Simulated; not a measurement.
# The vacancy V_K in K2TiF6 (P-3m1) at charge +1

One charge state (+1) of a vacancy in K2TiF6 (P-3m1), run in a cell of 54 host atoms with 1 K taken out.

Calculated with an electronic-structure code; plane-wave PAW DFT, PBEsol; relaxation and single points of a defect supercell at fixed charge in a uniform background.

### 1. Starting point

The cell holds 53 atoms: 11 K, 6 Ti and 36 F. Its edges and angles: a = 9.892 Å, b = 9.892 Å, c = 9.271 Å, α = 90.0°, β = 90.0°, γ = 120.0°. It derives from K2TiF6 (space group P-3m1). Nearest the centre at fractional (0.667, 0.667, 0.650): F44 at 2.81 Å, F37 at 2.81 Å, F41 at 2.81 Å, F51 at 2.88 Å, F50 at 2.88 Å, F46 at 2.88 Å, F47 at 2.88 Å, F49 at 2.88 Å. The cell carries charge +1.

Screening for the image-charge correction: ε∞ = (2.35, 2.35, 2.30), ε0 = (9.46, 9.46, 10.69), from a response run on this crystal (DFPT, PBEsol) at that run's own cell.

The cell's shortest repeat is 9.3 Å.

The run is spin-polarised, with the moment locked to 2 μB.

### 2. Geometry, PBEsol

Each atom starts 0.05 Å or so off its site in a random direction: a symmetric start keeps its symmetry, and would miss off-centre moves and Jahn–Teller distortions. Forces are taken at one point at (¼, ¼, ¼). The cell holds 1 electron fewer than the neutral one, with a uniform background that keeps it neutral on the whole. The moment is locked at 2 μB to get this spin state; other moments, where tried, are runs of their own.

File qp1_M2.relax/input.yaml:

```yaml
crystal:
  lattice:
    - [8.56710139, 4.94621829, 0.0]
    - [-8.56710139, 4.94621829, 0.0]
    - [0.0, 0.0, 9.27079575]
  atoms:
    - { symbol: K, position: [0.0, 0.66666667, 0.34990606] }
    - { symbol: K, position: [0.33333333, 0.33333333, 0.34990606] }
    - { symbol: K, position: [0.66666667, 0.0, 0.34990606] }
    - { symbol: K, position: [0.0, 0.33333333, 0.15009394] }
    - { symbol: K, position: [0.33333333, 0.0, 0.15009394] }
    - { symbol: K, position: [0.66666667, 0.66666667, 0.15009394] }
    - { symbol: Ti, position: [0.0, 0.0, 0.0] }
    - { symbol: Ti, position: [0.33333333, 0.66666667, 0.0] }
    - { symbol: Ti, position: [0.66666667, 0.33333333, 0.0] }
    - { symbol: F, position: [0.15707123, 0.0, 0.38727706] }
    - { symbol: F, position: [0.49040457, 0.66666667, 0.38727706] }
    - { symbol: F, position: [0.8237379, 0.33333333, 0.38727706] }
    - { symbol: F, position: [0.0, 0.15707123, 0.38727706] }
    - { symbol: F, position: [0.33333333, 0.8237379, 0.38727706] }
    - { symbol: F, position: [0.66666667, 0.49040457, 0.38727706] }
    - { symbol: F, position: [0.1762621, 0.50959543, 0.38727706] }
    - { symbol: F, position: [0.50959543, 0.1762621, 0.38727706] }
    - { symbol: F, position: [0.84292877, 0.84292877, 0.38727706] }
    - { symbol: F, position: [0.15707123, 0.15707123, 0.11272294] }
    - { symbol: F, position: [0.49040457, 0.8237379, 0.11272294] }
    - { symbol: F, position: [0.8237379, 0.49040457, 0.11272294] }
    - { symbol: F, position: [0.1762621, 0.66666667, 0.11272294] }
    - { symbol: F, position: [0.50959543, 0.33333333, 0.11272294] }
    - { symbol: F, position: [0.84292877, 0.0, 0.11272294] }
    - { symbol: F, position: [0.0, 0.84292877, 0.11272294] }
    - { symbol: F, position: [0.33333333, 0.50959543, 0.11272294] }
    - { symbol: F, position: [0.66666667, 0.1762621, 0.11272294] }
    - { symbol: K, position: [0.0, 0.66666667, 0.84990606] }
    - { symbol: K, position: [0.33333333, 0.33333333, 0.84990606] }
    - { symbol: K, position: [0.66666667, 0.0, 0.84990606] }
    - { symbol: K, position: [0.0, 0.33333333, 0.65009394] }
    - { symbol: K, position: [0.33333333, 0.0, 0.65009394] }
    - { symbol: Ti, position: [0.0, 0.0, 0.5] }
    - { symbol: Ti, position: [0.33333333, 0.66666667, 0.5] }
    - { symbol: Ti, position: [0.66666667, 0.33333333, 0.5] }
    - { symbol: F, position: [0.15707123, 0.0, 0.88727706] }
    - { symbol: F, position: [0.49040457, 0.66666667, 0.88727706] }
    - { symbol: F, position: [0.8237379, 0.33333333, 0.88727706] }
    - { symbol: F, position: [0.0, 0.15707123, 0.88727706] }
    - { symbol: F, position: [0.33333333, 0.8237379, 0.88727706] }
    - { symbol: F, position: [0.66666667, 0.49040457, 0.88727706] }
    - { symbol: F, position: [0.1762621, 0.50959543, 0.88727706] }
    - { symbol: F, position: [0.50959543, 0.1762621, 0.88727706] }
    - { symbol: F, position: [0.84292877, 0.84292877, 0.88727706] }
    - { symbol: F, position: [0.15707123, 0.15707123, 0.61272294] }
    - { symbol: F, position: [0.49040457, 0.8237379, 0.61272294] }
    - { symbol: F, position: [0.8237379, 0.49040457, 0.61272294] }
    - { symbol: F, position: [0.1762621, 0.66666667, 0.61272294] }
    - { symbol: F, position: [0.50959543, 0.33333333, 0.61272294] }
    - { symbol: F, position: [0.84292877, 0.0, 0.61272294] }
    - { symbol: F, position: [0.0, 0.84292877, 0.61272294] }
    - { symbol: F, position: [0.33333333, 0.50959543, 0.61272294] }
    - { symbol: F, position: [0.66666667, 0.1762621, 0.61272294] }
  host:
    repeats: [1, 1, 2]
    atoms:
      - { symbol: K, position: [0.0, 0.66666667, 0.69981213] }
      - { symbol: K, position: [0.33333333, 0.33333333, 0.69981213] }
      # ... 25 more atoms of the perfect host
total_charge: 1
basis:
  ecutwfc: 420
  xc_grid: 2
hamiltonian:
  xc: pbesol
kpoints:
  mp_grid: { grid: [1, 1, 1], shift: [0.25, 0.25, 0.25] }
magnetization:
  spin_polarized: true
  initial_magnetization: 2
  spin_locking: { lock_magnetization: hard }
scf:
  occupations: { method: fixed }
  max_iter: 100
output:
  forces: true
  charged_corrections:
    epsilon: [2.35, 2.35, 2.3]
    static_epsilon: [9.46, 9.46, 10.69]
    defect_position: [0.666667, 0.666667, 0.650094]
relax:
  f_tol: 0.02
  max_steps: 80
  random_displacement: { amplitude: 0.05, seed: 8947 }
checkpoint:
  write: "../qp1_M2.relax.run"
  compress: false
  write_wavefunctions: true
  write_every: 100000
```

The run is started by

```sh
$ dft run input.yaml --threads 4 --pin off --max-ram 7536MiB --backend cpu --events-out ev --progress --plain --runs-dir out
```

Numbers of over 12 decimals in the logs are rounded to 6 here.

The log of the run:

```text
[... repeated set-up lines and file paths are left out, and long positions are rounded to six places ...]
Engine: dft, aarch64-unknown-linux-gnu
Pseudopotentials: kind: paw
Pseudopotential: K, paw, valence charge 9, recommended cutoff 420 eV (normal), K.paw
Pseudopotential: Ti, paw, valence charge 12, recommended cutoff 420 eV (normal), Ti.paw
Pseudopotential: F, paw, valence charge 7, recommended cutoff 420 eV (normal), F.paw
Functional definition: PBEsol
  exchange = pbesol_x
  correlation = pbesol_c
Crystal: 53 atoms, lattice volume = 785.695 Å³
Basis set: ecut = 420 eV, 15427 PW (Γ), exchange–correlation on 144×144×128 points (8 copies of the dense FFT grid, shifted against one another)
Bands: 265, of which v1, the nominal top of the filled ones, is band 211 counted from 1 (210 counted from 0)
Symmetry: 1 space group operations
k-points: 1
Non-local potential: K, projectors of the file, l = 0: 3, l = 1: 2, l = 2: 2
Non-local potential: Ti, projectors of the file, l = 0: 3, l = 1: 2, l = 2: 3, l = 3: 1
Non-local potential: F, projectors of the file, l = 0: 2, l = 1: 2, l = 2: 1
PAW form: soft (Blöchl's): semilocal exchange-correlation on the pseudo side does not see the compensation charge
PAW frozen core: K, regenerated for the run's functional, and the local potential with it (the file was generated under x = pbe(κ = 0.804, μ = 0.219515), c = pbe(β = 0.066725))
PAW frozen core: Ti, regenerated for the run's functional, and the local potential with it (the file was generated under x = pbe(κ = 0.804, μ = 0.219515), c = pbe(β = 0.066725))
PAW frozen core: F, regenerated for the run's functional, and the local potential with it (the file was generated under x = pbe(κ = 0.804, μ = 0.219515), c = pbe(β = 0.066725))
PAW one-centre angular grid: K, 110 points (default); XC on 64 Gauss nodes
PAW one-centre angular grid: Ti, 590 points (default); XC on 64 Gauss nodes
PAW one-centre angular grid: F, 110 points (default); XC on 64 Gauss nodes
Initial density: superposition of atomic densities (chi_scale 0.1, normalization cell, long waves kept (reshape's long-wave potential 0.46 eV rms))
Starting moments: Σ|m| = 2 μB on 53 of 53 sites
Initial wavefunctions: pseudopotential atomic-orbital guess
Functional: x = pbesol(κ = 0.804, μ = 0.123457), c = pbesol(β = 0.046)
SCF iter   1: F=—  HF=-60452.512132 eV  |F-HF|=—  |Δ(HF+E_count)|=         —  Δρ=9.01e-2 (↑8.21e-2 ↓9.01e-2)  dr2=2.74e2  dr2_m=9.61e-1  M=2.000 μB ∫|m|=2.133 μB  β_m=0.30  ethr=3.10e-3  ⟨swp⟩=4.0  Hψ=1754  notcnv=0  defer=88
preconditioner: auto → Resta (q_TF=auto, 2.460 Å⁻¹)  ε∞=4.6  [insulator: Δε(μ)=0.038 eV  Ē_g=13.023 eV  n_scr=198 (ndim 8)  ℏωp=24.9 eV  f_vac=0.026  ε∞_Penn≈4.6]
spin=Collinear: Resta preconditioning applied to the charge; magnetization (m = ρ↑ − ρ↓) channel mixes plain (no charge-response kernel on spin).
SCF iter   2: F=—  HF=-60417.653052 eV  |F-HF|=—  |Δ(HF+E_count)|=    3.49e1  Δρ=3.70e-2 (↑2.76e-2 ↓3.70e-2)  dr2=3.87e1  dr2_m=8.82e-1  M=2.000 μB ∫|m|=2.142 μB  β_m=0.29  ethr=3.10e-3  ⟨swp⟩=3.0  Hψ=1036  notcnv=0  defer=96
SCF iter   3: F=—  HF=-60411.971212 eV  |F-HF|=—  |Δ(HF+E_count)|=    5.68e0  Δρ=2.90e-2 (↑1.69e-2 ↓2.90e-2)  dr2=2.03e1  dr2_m=1.07e0  M=2.000 μB ∫|m|=2.195 μB  β_m=0.42  ethr=3.10e-3  ⟨swp⟩=2.0  Hψ=866  notcnv=0  defer=91
SCF iter   4: F=—  HF=-60409.091593 eV  |F-HF|=—  |Δ(HF+E_count)|=    2.88e0  Δρ=3.68e-2 (↑1.16e-2 ↓3.68e-2)  dr2=2.20e1  dr2_m=1.98e0  M=2.000 μB ∫|m|=2.264 μB  β_m=0.49  ethr=3.10e-3  ⟨swp⟩=2.0  Hψ=1043  notcnv=0  defer=103
SCF iter   5: F=—  HF=-60409.265869 eV  |F-HF|=—  |Δ(HF+E_count)|=   1.74e-1  Δρ=4.57e-2 (↑1.36e-2 ↓4.57e-2)  dr2=2.61e1  dr2_m=2.52e0  M=2.000 μB ∫|m|=2.348 μB  β_m=0.39  ethr=3.10e-3  ⟨swp⟩=3.5  Hψ=1099  notcnv=0  defer=94
SCF iter   6: F=—  HF=-60406.723181 eV  |F-HF|=—  |Δ(HF+E_count)|=    2.54e0  Δρ=4.23e-2 (↑7.10e-3 ↓4.23e-2)  dr2=2.17e1  dr2_m=2.89e0  M=2.000 μB ∫|m|=2.394 μB  β_m=0.48  ethr=3.10e-3  ⟨swp⟩=2.0  Hψ=933  notcnv=0  defer=95
SCF iter   7: F=—  HF=-60405.989664 eV  |F-HF|=—  |Δ(HF+E_count)|=   7.34e-1  Δρ=2.26e-2 (↑6.28e-3 ↓2.26e-2)  dr2=5.42e0  dr2_m=7.53e-1  M=2.000 μB ∫|m|=2.306 μB  β_m=0.47  ethr=3.10e-3  ⟨swp⟩=1.5  Hψ=572  notcnv=0  defer=98
SCF iter   8: F=—  HF=-60405.595588 eV  |F-HF|=—  |Δ(HF+E_count)|=   3.94e-1  Δρ=2.06e-2 (↑4.75e-3 ↓2.06e-2)  dr2=4.81e0  dr2_m=6.54e-1  M=2.000 μB ∫|m|=2.321 μB  β_m=0.44  ethr=1.28e-3  ⟨swp⟩=2.0  Hψ=662  notcnv=0  defer=93
SCF iter   9: F=—  HF=-60405.408515 eV  |F-HF|=—  |Δ(HF+E_count)|=   1.87e-1  Δρ=1.89e-2 (↑3.38e-3 ↓1.89e-2)  dr2=3.47e0  dr2_m=5.90e-1  M=2.000 μB ∫|m|=2.326 μB  β_m=0.38  ethr=1.14e-3  ⟨swp⟩=2.0  Hψ=528  notcnv=0  defer=94
SCF iter  10: F=—  HF=-60405.294766 eV  |F-HF|=—  |Δ(HF+E_count)|=   1.14e-1  Δρ=1.91e-2 (↑2.58e-3 ↓1.91e-2)  dr2=3.37e0  dr2_m=6.46e-1  M=2.000 μB ∫|m|=2.321 μB  β_m=0.35  ethr=8.23e-4  ⟨swp⟩=1.5  Hψ=449  notcnv=0  defer=95
SCF iter  11: F=—  HF=-60405.388393 eV  |F-HF|=—  |Δ(HF+E_count)|=   9.36e-2  Δρ=3.08e-2 (↑2.87e-3 ↓3.08e-2)  dr2=1.09e1  dr2_m=1.54e0  M=2.000 μB ∫|m|=2.365 μB  β_m=0.34  ethr=8.00e-4  ⟨swp⟩=2.0  Hψ=504  notcnv=0  defer=91  recentre
SCF iter  12: F=—  HF=-60405.271967 eV  |F-HF|=—  |Δ(HF+E_count)|=   1.16e-1  Δρ=1.56e-2 (↑1.92e-3 ↓1.56e-2)  dr2=2.41e0  dr2_m=4.32e-1  M=2.000 μB ∫|m|=2.315 μB  β_m=0.30  ethr=8.00e-4  ⟨swp⟩=2.0  Hψ=735  notcnv=0  defer=88
SCF iter  13: F=—  HF=-60405.312742 eV  |F-HF|=—  |Δ(HF+E_count)|=   4.08e-2  Δρ=1.98e-2 (↑2.03e-3 ↓1.98e-2)  dr2=3.71e0  dr2_m=6.39e-1  M=2.000 μB ∫|m|=2.321 μB  β_m=0.21  ethr=5.72e-4  ⟨swp⟩=1.5  Hψ=520  notcnv=0  defer=93
SCF iter  14: F=—  HF=-60405.193511 eV  |F-HF|=—  |Δ(HF+E_count)|=   1.19e-1  Δρ=1.30e-2 (↑1.44e-3 ↓1.30e-2)  dr2=1.80e0  dr2_m=3.08e-1  M=2.000 μB ∫|m|=2.298 μB  β_m=0.15  ethr=5.72e-4  ⟨swp⟩=1.5  Hψ=449  notcnv=0  defer=84
SCF iter  15: F=—  HF=-60405.177663 eV  |F-HF|=—  |Δ(HF+E_count)|=   1.58e-2  Δρ=8.11e-3 (↑1.27e-3 ↓8.11e-3)  dr2=5.90e-1  dr2_m=1.15e-1  M=2.000 μB ∫|m|=2.283 μB  β_m=0.15  ethr=4.27e-4  ⟨swp⟩=1.0  Hψ=447  notcnv=0  defer=85
SCF iter  16: F=—  HF=-60405.170736 eV  |F-HF|=—  |Δ(HF+E_count)|=   6.93e-3  Δρ=7.83e-3 (↑1.12e-3 ↓7.83e-3)  dr2=6.68e-1  dr2_m=1.15e-1  M=2.000 μB ∫|m|=2.282 μB  β_m=0.08  ethr=1.40e-4  ⟨swp⟩=1.0  Hψ=500  notcnv=0  defer=85
SCF iter  17: F=—  HF=-60405.160389 eV  |F-HF|=—  |Δ(HF+E_count)|=   1.03e-2  Δρ=4.27e-3 (↑1.10e-3 ↓4.27e-3)  dr2=1.64e-1  dr2_m=3.61e-2  M=2.000 μB ∫|m|=2.273 μB  β_m=0.10  ethr=1.40e-4  ⟨swp⟩=1.0  Hψ=447  notcnv=0  defer=85
[...]
relax step   5: F+E_penalty+E_count = -60405.94051497 eV  Δ(F+E_penalty+E_count) = -1.253e-3 eV  max|allowed force component| = 4.294e-2 eV/Å  Δτ_max = 0.0248 Å  (27 SCF iters, accepted)
relax step   6: F+E_penalty+E_count = -60405.94112976 eV  Δ(F+E_penalty+E_count) = -6.148e-4 eV  max|allowed force component| = 1.529e-2 eV/Å  Δτ_max = 0.0095 Å  (19 SCF iters, dr2 threshold 8.33e-7 eV, accepted)
iter 1 solved again at ethr=1.82e-11 eV; its pass at ethr=3.10e-3 eV (dr2=7.69e-8 eV) is discarded
SCF iter   1: F=—  HF=-60405.941130 eV  |F-HF|=—  |Δ(HF+E_count)|=         —  Δρ=2.15e-6 (↑1.44e-6 ↓2.15e-6)  dr2=7.64e-8  dr2_m=4.93e-9  M=2.000 μB ∫|m|=2.285 μB  β_m=0.30  ethr=1.82e-11  ⟨swp⟩=1.0  Hψ=1290  notcnv=0  defer=82
SCF iter   2: F=—  HF=-60405.941130 eV  |F-HF|=—  |Δ(HF+E_count)|=   1.58e-8  Δρ=7.91e-6 (↑9.76e-7 ↓7.91e-6)  dr2=7.09e-7  dr2_m=1.06e-7  M=2.000 μB ∫|m|=2.285 μB  β_m=0.22  ethr=1.81e-11  ⟨swp⟩=2.0  Hψ=960  notcnv=0  recentre
SCF iter   3: F=—  HF=-60405.941130 eV  |F-HF|=—  |Δ(HF+E_count)|=   4.71e-9  Δρ=6.16e-6 (↑9.89e-7 ↓6.16e-6)  dr2=4.72e-7  dr2_m=6.46e-8  M=2.000 μB ∫|m|=2.285 μB  β_m=0.17  ethr=1.81e-11  ⟨swp⟩=1.0  Hψ=448  notcnv=0  defer=82
SCF iter   4: F=—  HF=-60405.941130 eV  |F-HF|=—  |Δ(HF+E_count)|=   3.36e-9  Δρ=3.91e-6 (↑6.47e-7 ↓3.91e-6)  dr2=1.52e-7  dr2_m=2.50e-8  M=2.000 μB ∫|m|=2.285 μB  β_m=0.13  ethr=1.81e-11  ⟨swp⟩=1.0  Hψ=448  notcnv=0  defer=82
iter 5 did not close the SCF: its close was put off for a magnetic moment that had not settled (scf_convergence_deferred on its scf_iter line)
SCF iter   5: F=-60405.941130 eV  HF=-60405.941130 eV  |F-HF|=5.01e-8  |Δ(HF+E_count)|=   3.83e-9  Δρ=2.19e-6 (↑4.21e-7 ↓2.19e-6)  dr2=6.67e-8  dr2_m=8.09e-9  M=2.000 μB ∫|m|=2.285 μB  β_m=0.11  ethr=1.81e-11  ⟨swp⟩=1.0  Hψ=986  notcnv=0
iter 6 did not close the SCF: its close was put off for a magnetic moment that had not settled (scf_convergence_deferred on its scf_iter line)
SCF iter   6: F=-60405.941130 eV  HF=-60405.941130 eV  |F-HF|=4.39e-9  |Δ(HF+E_count)|=   1.01e-9  Δρ=8.26e-7 (↑3.88e-7 ↓8.26e-7)  dr2=1.37e-8  dr2_m=1.15e-9  M=2.000 μB ∫|m|=2.285 μB  β_m=0.13  ethr=1.58e-11  ⟨swp⟩=1.0  Hψ=986  notcnv=0
iter 7 did not close the SCF: its close was put off for a magnetic moment that had not settled (scf_convergence_deferred on its scf_iter line)
SCF iter   7: F=-60405.941130 eV  HF=-60405.941130 eV  |F-HF|=6.53e-9  |Δ(HF+E_count)|=   2.23e-9  Δρ=9.78e-7 (↑2.93e-7 ↓9.78e-7)  dr2=1.20e-8  dr2_m=1.49e-9  M=2.000 μB ∫|m|=2.285 μB  β_m=0.12  ethr=3.25e-12  ⟨swp⟩=1.0  Hψ=986  notcnv=0
SCF iter   8: F=-60405.941130 eV  HF=-60405.941130 eV  |F-HF|=4.16e-9  |Δ(HF+E_count)|=   1.43e-9  Δρ=7.27e-7 (↑2.54e-7 ↓7.27e-7)  dr2=6.34e-9  dr2_m=8.09e-10  M=2.000 μB ∫|m|=2.285 μB  ethr=2.84e-12  ⟨swp⟩=1.0  Hψ=986  notcnv=0
SCF 7 converged in 8 iterations: F = -60405.941130 eV  dr2 = 6.34e-9
relax step   7: F+E_penalty+E_count = -60405.94112979 eV  Δ(F+E_penalty+E_count) = -3.431e-8 eV  max|allowed force component| = 1.523e-2 eV/Å  Δτ_max = 0.0000 Å  (8 SCF iters, accepted)
NSCF: frozen V_eff on 1 k-points
the band table was solved once a step of the walk had ended and its energy, with any forces and stress, was formed, with the checks that follow a solve (2241 applications of the Hamiltonian). They found nothing against the state; [...]
SCF converged after 8 iterations
Stability checked in part: among states of this total moment the steps that led to this state did not find it unstable. No probe was made; neither looks for a lower state of another moment (fixed_total_moment; see scf.lower_state_search)
Magnetization: 2.0000 μB (212.0000 up, 210.0000 down)
Absolute magnetization: 2.2852 μB (∫|ρ↑−ρ↓|, with the PAW one-centre terms)
Spin contamination: 0.0019 ħ² per cell (⟨S²⟩ above its minimum at these occupations)
Per-site moments (μB) at R_I (Å): [(-0.000496962, 1.147280), (-0.000512185, 1.143482), (-0.000494678, 1.146557), [... 50 left out ...]
Free energy (F): -60405.941130 eV
Harris-Foulkes:  -60405.941130 eV  (|F-HF|=4.16e-9)
Internal energy: -60405.941130 eV  (E = F + TS)
E sigma→0 (E₀):  -60405.941130 eV
Fermi energy:    1.108824 (↑ 0.999129, ↓ 1.108824) eV
--- Per-component energies (eV) ---
  E_band       = -4137.089160
  E_kinetic    = 11817.622556
  E_local      = -37384.060249  (includes V_loc(G=0)·N_el)
  E_nonlocal   = 2816.119114
  E_hartree    = 14228.674336
  E_xc         = -4874.341675
  E_vxc        = -6172.958122  (∫ρ·V_xc dr)
  E_paw        = -21456.652086  (= ΣΔE_a)
  E_vpaw       = -3671.234147  (= ΣTr[D̂ρ^β])
  E_aug_tail   = 0.072741  (compensation charges beyond the density's cutoff)
  E_ewald      = -25556.926845
  E_core_change = 3.550978  (= ΣΔE_core)
  E_smearing   = -0.000000  (= −TS)
  E_closure    = -0.000000  (closes the sum)
  E_deformation_potential = 12.705293  (in the stress; not in F)
  Σ components = -60405.941130   (vs F -60405.941130, Δ=0.00e0)
--- Forces (eV/Å), atoms counted from 1 ---
  atom   1  K     -0.00007474     0.00126044     0.00140623
  atom   2  K      0.00042837    -0.00049595    -0.00086624
  [... 12 atoms left out ...]
  atom  15  F      0.00197770    -0.00254995     0.00230084
  [... 21 atoms left out ...]
  atom  37  F      0.00271311     0.00654369    -0.00273757
  [... 3 atoms left out ...]
  atom  41  F     -0.00251430     0.00582927    -0.00274780
  [... 2 atoms left out ...]
  atom  44  F      0.00136677    -0.00069206     0.00079346
  [... 1 atom left out ...]
  atom  46  F     -0.00256626    -0.00333672    -0.00216734
  atom  47  F      0.00292566    -0.00267779    -0.00235717
  [... 1 atom left out ...]
  atom  49  F     -0.00059127    -0.00118331     0.00359406
  atom  50  F      0.00158240     0.00202656    -0.00126542
  atom  51  F     -0.00404980     0.00169542    -0.00176148
  atom  52  F     -0.00165506     0.00078281     0.00334993
  [... 1 atom left out ...]
  max |Σ_I F_I| component: 1.07e-5 eV/Å
--- Charged-cell corrections in eV (Makov–Payne, q = +1.000 e, ε = [9.460, 9.460, 10.690]) ---
  F (periodic)     = -60405.941130  (uncorrected; the corrections below are reported, never added to it)
  E_corr1          = +0.226330  (monopole, q²α_M/2ε̄L, of the cell on which ε is isotropic)
  F Makov-Payne    = -60405.714799  (F + E_corr1; no measured alignment; for a localised charge, not one spread in a band: unchecked)
  no potential alignment in this run, which stands beside a crystal: run the host's input off dft write-host-input, and read the two finished runs by dft place-levels (neither reads a slab, a wire or a sheet, whose cell leaves a vacuum)
--- Band table (eV) ---
  k-point 0 ↑: bands = ["-53.7648", "-53.7544", "-53.7533", "-53.7334", [... 257 left out ...] "12.7349", "12.7936", "12.8142", "12.8670"]
  k-point 0 ↓: bands = ["-53.7804", "-53.7698", "-53.7686", "-53.7465", [... 257 left out ...] "12.7431", "12.8000", "12.8238", "12.8756"]
--- Relaxed structure (7 steps of the walk, 7 accepted, 0 SCFs on fresh bases) ---
  F+E_penalty+E_count = -60405.94112979 eV   max|allowed force component| = 1.523e-2 eV/Å
  atoms:
    - { symbol: K, position: [-0.003297, 0.666290, 0.352563] }
    - { symbol: K, position: [0.335469, 0.336174, 0.351234] }
    [... 12 atoms left out ...]
    - { symbol: F, position: [0.665716, 0.484028, 0.380883] }
    [... 21 atoms left out ...]
    - { symbol: F, position: [0.485272, 0.667745, 0.894124] }
    [... 3 atoms left out ...]
    - { symbol: F, position: [0.667319, 0.486074, 0.894934] }
    [... 2 atoms left out ...]
    - { symbol: F, position: [0.846853, 0.847635, 0.897228] }
    [... 1 atom left out ...]
    - { symbol: F, position: [0.484008, 0.828278, 0.609590] }
    - { symbol: F, position: [0.827782, 0.484668, 0.609228] }
    [... 1 atom left out ...]
    - { symbol: F, position: [0.503728, 0.322100, 0.609781] }
    - { symbol: F, position: [0.848259, 0.010605, 0.609306] }
    - { symbol: F, position: [0.010406, 0.849000, 0.609237] }
    - { symbol: F, position: [0.321310, 0.504003, 0.609443] }
    [... 1 atom left out ...]
```

Elapsed: 8.8 min, on 4 threads of Arm Neoverse N1, shared host; peak memory 2.5 GiB.

The steps of the relaxation:

| step | energy less that of the first step (eV) | largest force component (eV/Å) |
| --- | --- | --- |
| 1 | 0.0000 | 1.3662 |
| 2 | -0.5437 | 0.8007 |
| 3 | -0.7609 | 0.0890 |
| 4 | -0.7720 | 0.0598 |
| 5 | -0.7733 | 0.0429 |
| 6 | -0.7739 | 0.0153 |
| 7 | -0.7739 | 0.0152 |

The atoms that moved most (Å, from the sites as typed, ahead of the random displacement, the mean shift of all atoms taken out):

| atom | dx | dy | dz | length |
| --- | --- | --- | --- | --- |
| K28 | -0.179 | -0.104 | -0.131 | 0.245 |
| K29 | 0.001 | 0.209 | -0.123 | 0.243 |
| K30 | 0.177 | -0.102 | -0.129 | 0.242 |
| F52 | -0.051 | -0.088 | -0.030 | 0.106 |
| F49 | 0.051 | -0.086 | -0.027 | 0.103 |
| F44 | -0.002 | 0.042 | 0.092 | 0.101 |
| F51 | 0.042 | 0.080 | -0.032 | 0.096 |
| F47 | 0.088 | -0.009 | -0.032 | 0.095 |

The largest force component ends at 0.0152 eV/Å, within the tolerance of 0.02 eV/Å. The energy fell by 0.77 eV, counted from the randomly displaced start.

The atoms nearest to the centre after the run:

| atom | distance (Å) |
| --- | --- |
| F41 | 2.891 |
| F37 | 2.891 |
| F44 | 2.905 |
| F47 | 2.966 |
| F51 | 2.971 |
| F50 | 2.972 |
| F46 | 2.975 |
| F49 | 2.977 |
| F52 | 2.984 |

(Part 1 of 2 ends here.)

[Logs are printed without paths, hosts, clocks, repeated set-up lines and the standing remarks that a program may print on its own settings, such as how far it seeks lower states.]

[Hosts, paths, dates, database ids (printed as entryN), source tags and the programs' standing remarks are cut or masked in the printed files.]

[A defect's name tells the site on which it was built; relaxed atoms can leave that site.]

[For some hosts the program warned that the k-mesh of the response run may be too coarse for force constants and the static dielectric constant; such warnings are not shown here.]
